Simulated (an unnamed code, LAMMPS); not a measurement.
**Amorphous Zn22Hg13S35 (70 atoms): from LDA to hybrid functionals**

What does exact exchange change in amorphous Zn22Hg13S35 (70 atoms)?

Main program and level: unnamed code; Kohn-Sham DFT, PBE, PAW (set soft_2), plane waves.

Report form: the programs' logs are mostly left out.

In doubt: the hybrid run may have settled on a false gap or state (step 4), so the values of those runs are not to be relied on; a hybrid run on one k-point (step 4), which bears on gaps, levels and energies.

## (1) Set-up

The cell holds 70 atoms: 22 Zn, 13 Hg and 35 S. Its edges and angles: a = 11.581 Å, b = 11.581 Å, c = 11.581 Å, α = 90.0°, β = 90.0°, γ = 90.0°. 70 atoms (22 Zn, 13 Hg, 35 S) placed at random at 5.53 g/cm³, melted at 2500 K for 10 ps at fixed volume with the Stillinger-Weber II-VI potential (Zhou et al., Phys. Rev. B 88, 085309 (2013)). Quenched from 2500 K to 500 K at 100 K/ps and fixed volume, held 5 ps.

Limits known from the start: The quench rate of 100 K/ps is orders of magnitude faster than experiment, which tends to freeze in extra defects. The network of bonds at the start is that of the classical potential that made the cell, and needn't be the one that DFT or experiment would give. Only the Γ point is sampled, in a cell whose shortest periodic width is 12 Å. The levels lack spin–orbit coupling, which is large for the heavy elements here.

## (2) The classical run that made the cell

A classical potential makes the cell, at a small fraction of what the same run would cost in DFT.

This step: classical MD, Stillinger-Weber II-VI potential (Zhou et al., Phys. Rev. B 88, 085309 (2013)) (LAMMPS 22 Jul 2025 - Update 4).

in.lmp

```
# melt-quench of Zn22Hg13S35
units metal
atom_style atomic
boundary p p p
region box block 0 11.5811 0 11.5811 0 11.5811
create_box 3 box
mass 1 65.3800   # Zn
mass 2 200.5920   # Hg
mass 3 32.0600   # S
create_atoms 1 random 22 407019 NULL overlap 2.02 maxtry 2000
create_atoms 2 random 13 407026 NULL overlap 2.02 maxtry 2000
create_atoms 3 random 35 407033 NULL overlap 2.02 maxtry 2000
pair_style sw
pair_coeff * * CdTeZnSeHgS0.sw Zn Hg S
neigh_modify delay 0 every 1 check yes
thermo_style custom step time temp pe press density
thermo_modify norm yes
timestep 0.001
thermo 100
min_style cg
minimize 1e-4 1e-4 200 2000
reset_timestep 0
velocity all create 2500 407020 mom yes dist gaussian
fix lim all nve/limit 0.05
fix lan all langevin 2500 2500 0.1 407021 zero yes
thermo 500
run 1000 post no
unfix lim
unfix lan
thermo 1666
fix md all nvt temp 2500 2500 0.1
run 10000 post no
unfix md
thermo 2000
fix md all nvt temp 2500 500 0.1
run 20000 post no
unfix md
thermo 2500
fix md all nvt temp 500 500 0.1
run 5000 post no
unfix md
write_dump all custom glass.dump id type xs ys zs modify sort id
```

Started as:

```sh
> lmp -in in.lmp -log none -nocite
```

## (3) Plane-wave single point

This run is the reference for what follows, at a cutoff of 420 eV.

input.yaml

```yaml
crystal:
  lattice:
    - [11.5811, 0.0, 0.0]
    - [0.0, 11.5811, 0.0]
    - [0.0, 0.0, 11.5811]
  atoms:
    - { symbol: Zn, position: [0.4716, 0.14249, 0.03323] }
    - { symbol: Zn, position: [0.36854, 0.39035, 0.46979] }
    - { symbol: Zn, position: [0.555, 0.86897, 0.52524] }
    - { symbol: Zn, position: [0.43023, 0.81467, 0.11481] }
    - { symbol: Zn, position: [0.58607, 0.18028, 0.69246] }
    - { symbol: Zn, position: [0.45704, 0.62787, 0.2732] }
    - { symbol: Zn, position: [0.74143, 0.68623, 0.14774] }
    - { symbol: Zn, position: [0.97792, 0.46588, 0.07198] }
[... 58 atom lines left out ...]
    - { symbol: S, position: [0.17928, 0.30452, 0.51595] }
    - { symbol: S, position: [0.59253, 0.15957, 0.19645] }
    - { symbol: S, position: [0.7156, 0.9839, 0.44161] }
    - { symbol: S, position: [0.0827, 0.65497, 0.51339] }
kpoints:
  mp_grid: { grid: [1, 1, 1] }
hamiltonian:
  xc: pbe
scf:
  occupations: { method: fermi_dirac, width: 0.025 }
output:
  forces: true
  stress: true
  populations: true
  dos:
    method: { smearing: { sigma: 0.08 } }
    de: 0.1
    projected: { site_lists: { Hg: [Hg], S: [S], Zn: [Zn] } }
  eigenvalues: true
  write_density: true
  write_potential: true
  volumetric_format: npy
```

Started as:

```sh
> dft run input.yaml --threads 4 --pin off --max-ram 8192MiB --backend cpu --events-out ev --progress --plain --runs-dir out
```

The job ended after 22 s (4 threads of Intel Xeon Platinum 8375C at 2.90GHz (Ice Lake), shared host; peak memory 2.3 GiB; 84 s of CPU time).

Read from the output:

```yaml
free_energy: -284175.7759 eV
free_energy_per_atom: -4059.6539 eV/atom
scf_cycles: 17
pressure: -1.196 GPa
r_m_s_force_component: 0.5694 eV/Å
longest_force: 3.925 eV/Å
fermi_energy: 7.037 eV
levels_partly_filled_by_over_2_per_cent: 3
spilling_of_the_projection: 0.00973
```

The r.m.s. force component of 0.57 eV/Å and the pressure of -1.2 GPa set the scale for the differences below.

## (4) Functional HSE06

HSE06 mixes in a quarter of exact exchange at short range, which counters self-interaction, at a higher cost.

This step: Kohn-Sham DFT, HSE06, PAW (set soft_2), plane waves (unnamed code).

Edit input.yaml of step 3 so:

```diff
@@ -10,3 +10,3 @@
 hamiltonian:
-  xc: pbe
+  xc: hse06
 scf:
@@ -22,4 +22 @@
   eigenvalues: true
-  write_density: true
-  write_potential: true
-  volumetric_format: npy
```

It took 13 min on 4 threads; peak memory 5.4 GiB.

The program notes that the gap may close elsewhere in the zone, the gap was narrow in the semilocal warm-up, the stability of the SCF solution was not settled, the exchange threshold is loose for the stress and the SCF threshold is loose for the stress.

Forces differ from the reference by 155 meV/Å r.m.s., 27 % of their size; the pressure by -1.5 GPa. It took 13 min and 99 cycles; the reference's time can't be set against it, since the two runs asked for unlike analyses.

Read from the output:

```yaml
free_energy: -284235.6327 eV
free_energy_per_atom: -4060.5090 eV/atom
scf_cycles: 99
pressure: -2.69 GPa
r_m_s_force_component: 0.6566 eV/Å
longest_force: 4.082 eV/Å
fermi_energy: 6.782 eV
spacing_of_highest_filled_and_lowest_empty_level: 0.1706 eV
levels_partly_filled_by_over_2_per_cent: 2
spilling_of_the_projection: 0.009448
```

Length of the force by element:

```tsv
element	coordination	atoms	mean length of the force (eV/Å)	spread	least	most
Hg	all	13	0.819	0.876	0.128	3.60
S	all	35	1.03	0.371	0.432	2.02
Zn	all	22	0.890	0.744	0.295	4.08
```

Löwdin charges by element (they lack the spilled electrons, 0.099 e an atom on average):

```tsv
element	coordination	atoms	mean charge (e)	spread	least	most
Hg	all	13	0.976	0.0954	0.764	1.10
S	all	35	-0.954	0.110	-1.11	-0.709
Zn	all	22	1.26	0.0454	1.15	1.31
```

States in the cell by windows of 1 eV, zero at the Fermi level; the larger projections on atomic orbitals stand beside the total:

```tsv
from (eV)	to (eV)	total	Zn d	S p	Hg d	Zn s	S s
-18	-16	0.0	0.0	0.0	0.0	0.0	0.0
-16	-15	2.4	0.0	0.0	0.0	0.4	1.8
-15	-14	28.5	0.7	0.2	0.5	2.3	24.0
-14	-13	30.2	0.9	0.4	0.8	1.0	26.5
-13	-12	8.8	0.3	0.1	0.2	0.2	7.8
-12	-11	0.0	0.0	0.0	0.0	0.0	0.0
-11	-10	0.9	0.5	0.0	0.4	0.0	0.0
-10	-9	57.1	51.7	1.6	3.3	0.2	0.1
-9	-8	216.4	154.1	6.7	52.7	0.7	1.3
-8	-7	75.5	6.7	2.3	64.7	0.3	1.1
-7	-6	8.3	0.4	3.8	0.9	1.0	0.4
-6	-5	30.5	1.0	17.7	1.8	4.8	1.2
-5	-4	31.1	0.7	21.8	1.1	3.1	1.0
-4	-3	33.5	0.7	28.3	0.9	0.9	0.6
-3	-2	47.8	1.0	42.0	1.2	0.7	0.5
-2	-1	37.7	0.7	33.5	0.8	0.4	0.3
-1	0	20.7	0.2	17.2	0.3	0.5	0.5
0	1	10.4	0.1	6.2	0.1	0.4	0.2
1	2	12.4	0.0	4.8	0.1	1.4	0.3
2	3	15.2	0.0	4.3	0.1	3.3	0.5
3	4	21.1	0.0	4.1	0.0	6.5	0.6
4	5	27.1	0.0	3.9	0.0	6.2	0.5
```

The curve was stored every 0.100 eV, coarse against its broadening of 0.08 eV, so these counts are rough.

The stored curve holds about 630 of the 734 electrons; the rest, give or take the few that broadening carries across the Fermi level, lie in deeper levels below its range.

The levels nearest the highest filled one (over half full), pooled over k-points and spins:

```tsv
level less the highest filled one (eV)	occupation
-0.425	2
-0.360	2
-0.307	2
-0.217	2
-0.0486	1.99
0	1.94
0.171	0.068
0.357	0
0.511	0
0.649	0
0.939	0
1.25	0
```

## (5) Functional r2SCAN (500 eV)

The meta-GGA r2SCAN uses the kinetic energy density as well as the density and its gradient. Besides, the cutoff goes from 420 to 500 eV.

This step: Kohn-Sham DFT, r2SCAN, PAW (set soft_2), plane waves (unnamed code).

Edit input.yaml of step 4 so:

```diff
@@ -10,3 +10,3 @@
 hamiltonian:
-  xc: hse06
+  xc: r2scan
 scf:
```

Wall time 62 s (4 threads); peak memory 4.7 GiB; 4 min of CPU time.

Forces differ from the reference by 87 meV/Å r.m.s., 15 % of their size; the pressure by -1.9 GPa. It took 62 s and 17 cycles; the reference's time can't be set against it, since the two runs asked for unlike analyses.

## (6) Functional LDA

LDA has no gradient correction and tends to overbind.

This step: Kohn-Sham DFT, LDA, PAW (set soft_2), plane waves (unnamed code).

Edit input.yaml of step 5 so:

```diff
@@ -10,3 +10,3 @@
 hamiltonian:
-  xc: r2scan
+  xc: lda
 scf:
```

It took 21 s on 4 threads; peak memory 2.2 GiB; 79 s of CPU time.

Forces differ from the reference by 85 meV/Å r.m.s., 15 % of their size; the pressure by -5.4 GPa.

## (7) Functional PBEsol

PBEsol restores the gradient expansion of exchange for slowly varying densities and usually gives shorter bonds in solids than PBE.

This step: Kohn-Sham DFT, PBEsol, PAW (set soft_2), plane waves (unnamed code).

Edit input.yaml of step 6 so:

```diff
@@ -10,3 +10,3 @@
 hamiltonian:
-  xc: lda
+  xc: pbesol
 scf:
```

It took 22 s on 4 threads; peak memory 2.3 GiB; 82 s of CPU time.

Forces differ from the reference by 46 meV/Å r.m.s., 8.2 % of their size; the pressure by -3.3 GPa.

## (8) Changed: hamiltonian.dispersion = "d3bjatm" and hamiltonian.xc = "lda"

LDA has no gradient correction and tends to overbind. Changed here: hamiltonian.dispersion = "d3bjatm" and hamiltonian.xc = "lda".

This step: Kohn-Sham DFT, LDA+D3(BJ) with three-body term, PAW (set soft_2), plane waves (unnamed code).

Edit input.yaml of step 7 so:

```diff
@@ -10,3 +10,4 @@
 hamiltonian:
-  xc: pbesol
+  xc: lda
+  dispersion: d3bjatm
 scf:
```

The job ended after 22 s (4 threads; peak memory 2.2 GiB).

Notices of the run: dispersion damping borrowed.

Forces differ from the reference by 85 meV/Å r.m.s., 15 % of their size; the pressure by -7.5 GPa.

## (9) What each setting buys

Differences are against the plane-wave reference (Kohn-Sham DFT, PBE, PAW (set soft_2), plane waves), whose r.m.s. force component is 0.569 eV/Å. Times are for 4 threads of Intel Xeon Platinum 8375C at 2.90GHz (Ice Lake), shared host. The reference's time includes grids, which some other runs skip.

```tsv
run	Δ force, r.m.s. (meV/Å)	share of r.m.s. force (%)	Δ pressure (GPa)	cycles	time	host memory (GiB)
reference	-	-	-	17	22 s	2.3
functional HSE06	155	27.3	-1.49	99	13 min	5.4
functional r2SCAN (500 eV)	87.1	15.3	-1.90	17	62 s	4.7
functional LDA	84.5	14.8	-5.41	18	21 s	2.2
functional PBEsol	46.5	8.16	-3.34	18	22 s	2.3
hamiltonian.dispersion = "d3bjatm" and hamiltonian.xc = "lda"	85.0	14.9	-7.47	18	22 s	2.2
```

## (10) The reference in detail

With the settings judged, the reference run is read for its physics.

Length of the force by element:

```tsv
element	coordination	atoms	mean length of the force (eV/Å)	spread	least	most
Hg	all	13	0.685	0.831	0.119	3.38
S	all	35	0.837	0.310	0.306	1.51
Zn	all	22	0.792	0.718	0.265	3.92
```

States in the cell by windows of 1 eV, zero at the Fermi level; the larger projections on atomic orbitals stand beside the total:

```tsv
from (eV)	to (eV)	total	Zn d	S p	Hg d	Zn s	S s
-18	-14	0.0	0.0	0.0	0.0	0.0	0.0
-14	-13	10.1	0.1	0.1	0.2	1.1	8.1
-13	-12	39.6	0.8	0.4	0.7	2.3	34.4
-12	-11	20.3	0.5	0.3	0.4	0.6	18.1
-11	-9	0.0	0.0	0.0	0.0	0.0	0.0
-9	-8	2.0	0.7	0.0	1.1	0.1	0.0
-8	-7	60.2	30.3	5.0	23.1	0.6	0.2
-7	-6	274.3	173.5	11.2	85.2	1.4	1.5
-6	-5	29.0	5.7	6.4	11.0	2.2	1.0
-5	-4	37.4	2.6	20.2	2.7	5.5	1.5
-4	-3	32.3	1.4	23.9	1.3	2.0	0.9
-3	-2	41.7	1.6	35.0	1.3	0.9	0.6
-2	-1	52.2	1.7	44.9	1.5	0.7	0.5
-1	0	29.4	0.5	24.6	0.7	0.7	0.5
0	1	15.9	0.1	9.8	0.2	0.8	0.3
1	2	16.0	0.1	6.2	0.1	2.6	0.4
2	3	20.8	0.1	5.4	0.1	6.3	0.7
3	4	25.5	0.1	5.0	0.0	7.1	0.6
4	5	32.1	0.0	3.1	0.0	3.5	0.2
```

The curve was stored every 0.100 eV, coarse against its broadening of 0.08 eV, so these counts are rough.

The stored curve holds about 628 of the 734 electrons; the rest, give or take the few that broadening carries across the Fermi level, lie in deeper levels below its range.

The levels nearest the highest filled one (over half full), pooled over k-points and spins:

```tsv
level less the highest filled one (eV)	occupation
-0.324	2
-0.306	2
-0.258	2
-0.124	2.00
-0.0252	1.76
0	1.45
0.0363	0.768
0.138	0.021
0.194	0.002
0.295	0
0.467	0
0.783	0
```

Electrostatic potential energy in the ac plane at fractional y = 0.666, with atoms of Zn and Hg and S within 0.2 Å of it. With pseudopotentials it is smooth inside the atoms' cores, unlike the true potential.

Ten even steps from '0' (-33 eV) to '9' (12 eV), each cell a mean:
```
999999999721137999999999999974468
998767899976678999999999999998999
997313799999876789999999999887789
997423799998621148999999998520148
998777899998400026887789997200016
999999999998621148887689997300027
999999999999876789998899998743468
999999999999999999999999999998899
999999998878899999999999999999999
987789986212589999999999999999999
731137872000168999999999999999999
611106872000168975458999999999999
731137986312589830104899999999999
987788998888899830104899866899999
999866789999999874347997211379999
998511258999987678899996111179999
997300148999852136899998422589999
998633479999841025899999888999999
999988899999874357999987568999999
999999999999998889999862014899999
999999999999999999999851003788899
999999999998889999999974236763358
999999999842258999999998888611116
999999999611117999999999999721116
```
Columns run along a (11.6 Å; values clipped at the 3rd and 97th percentile), rows up along c (11.6 Å). Atoms in or near the plane, at fractional coordinates: Zn at (0.44, 0.80), Hg at (0.31, 0.53), Hg at (0.89, 0.79), S at (0.35, 0.00), S at (0.90, 0.04), S at (0.55, 0.45), S at (0.08, 0.51).

Valence density in the ac plane at fractional y = 0.666, with atoms of Zn and Hg and S within 0.2 Å of it. It is the smooth field of the valence electrons, not physical close to the nuclei.

Values in e/Å³, 13 rows by 16 columns, each cell a mean:
```
 0  0  0  0  0  1  1  0  0  0  0  0  0  0  1  0
 0  1  1  0  0  0  1  1  0  0  0  0  0  1  1  0
 0  0  0  0  0  0  6 13  0  0  0  0  0  5 11  2
 0  0  0  0  0  0  0  1  0  0  0  0  0  1  3  1
 0  0  0  0  0  0  0  0  0  0  0  0  0  0  0  0
 1  1  1  0  5  7  1  0  0  0  0  0  0  0  0  0
 1  1  1  0  4  6  1  0  1  1  0  0  0  0  0  0
 0  0  0  0  0  0  0  0  1  1  0  0  1  1  0  0
 0  1  6  1  0  0  0  1  0  0  0  1  1  1  0  0
 0  0  2  1  0  0  1  4  1  0  0  0  1  0  0  0
 0  0  0  0  0  0  0  0  0  0  0  4  4  0  0  0
 0  0  0  0  0  0  0  0  0  0  0  3  3  1  1  0
 0  0  0  0  1  1  1  0  0  0  0  0  0  1  1  1
```
Columns run along a (11.6 Å), rows up along c (11.6 Å). Atoms in or near the plane, at fractional coordinates: Zn at (0.44, 0.80), Hg at (0.31, 0.53), Hg at (0.89, 0.79), S at (0.35, 0.00), S at (0.90, 0.04), S at (0.55, 0.45), S at (0.08, 0.51).

Within 0.4 eV of the Fermi level the largest share is S p (83 % of the projected weight).

## (11) Structure statistics

These statistics describe the geometry on which the runs were made.

Density 5.53 g/cm³, 22.19 Å³ an atom.

g(r), total and by pair (bins of 0.2 Å):

```tsv
r (Å)	total	S-S	S-Zn	S-Hg	Zn-Zn	Zn-Hg	Hg-Hg
2.20	0.24	0.00	0.62	0.00	0.00	0.42	0.00
2.40	2.62	0.00	7.96	0.67	0.00	0.00	0.00
2.60	1.58	0.00	2.65	3.79	0.00	0.33	0.00
2.80	0.70	0.12	0.31	2.75	0.65	0.00	0.00
3.00	0.59	0.68	0.27	1.82	0.00	0.00	0.00
3.20	0.59	0.60	0.16	0.66	0.99	0.42	3.50
3.40	0.81	1.40	0.28	0.59	0.46	1.10	2.54
3.60	1.12	2.16	0.19	0.52	1.56	1.68	2.25
3.80	1.44	2.25	0.61	0.57	2.83	1.79	2.55
4.00	1.50	2.02	0.96	0.68	3.69	1.08	2.29
4.20	1.39	1.31	1.13	0.92	2.79	1.96	0.83
4.40	1.07	1.41	1.29	0.49	1.22	0.78	0.37
4.60	0.86	0.58	1.25	0.90	0.60	0.51	1.04
4.80	0.88	0.44	1.15	0.93	0.44	1.12	1.60
5.00	0.70	0.72	0.81	0.98	0.40	0.25	0.30
5.20	0.84	0.74	1.04	0.91	0.28	0.96	0.54
5.40	1.02	0.93	1.05	1.25	0.80	0.89	1.26
5.60	0.74	0.68	0.87	0.73	0.33	0.62	1.60
```

The surroundings of Zn12, which bears the longest force, nearest first, numbered as they follow in the input and with coordinates relative to it.

```tsv
atom	x	y	z	distance (Å)	Fx	Fy	Fz (eV/Å)
Zn12	0.00	0.00	0.00	0.00	-2.17	-0.66	-3.20
Hg29	1.10	0.43	1.92	2.26	1.21	0.60	3.10
S49	-2.38	0.47	0.34	2.45	1.02	0.31	-0.52
S67	1.22	-1.85	-1.10	2.47	0.34	0.61	-0.38
S70	0.10	2.21	-1.13	2.49	1.49	-0.23	-0.05
S58	-1.56	-2.77	0.06	3.18	-0.16	-0.50	-0.07
Zn21	-2.28	0.75	-2.12	3.20	-0.47	-0.63	0.03
S60	3.43	0.27	0.74	3.52	0.48	-0.69	0.27
```

## (12) Summary of results

```yaml
free_energy_per_atom: -4059.6539 eV/atom
pressure: -1.196 GPa
r_m_s_force_component: 0.5694 eV/Å
wall_time_of_the_6_dft_runs: 15 min
```

In words: Changes of model move the forces as follows: functional PBEsol (8.2 %), functional LDA (15 %), hamiltonian.dispersion = "d3bjatm" and hamiltonian.xc = "lda" (15 %) and functional r2SCAN (500 eV) (15 %). The doubt told above concerns functional HSE06 (27 %).

Counting bands leaves a spacing of only 0.036 eV (at Γ alone), which the smearing bridges: 3 levels are partly filled by over 2 %, so a gap, if any, is small at this level.

**Limits.** The force components of 0.57 eV/Å r.m.s. hold both thermal displacement and the mismatch between the potential that made the cell and DFT. The pressure of a single frame lacks the kinetic term.

[Logs are printed without paths, hosts, clocks, repeated set-up lines and the standing remarks that a program may print on its own settings, such as how far it seeks lower states.]

[Hosts, paths, dates, database ids (printed as entryN), source tags and the programs' standing remarks are cut or masked in the printed files.]
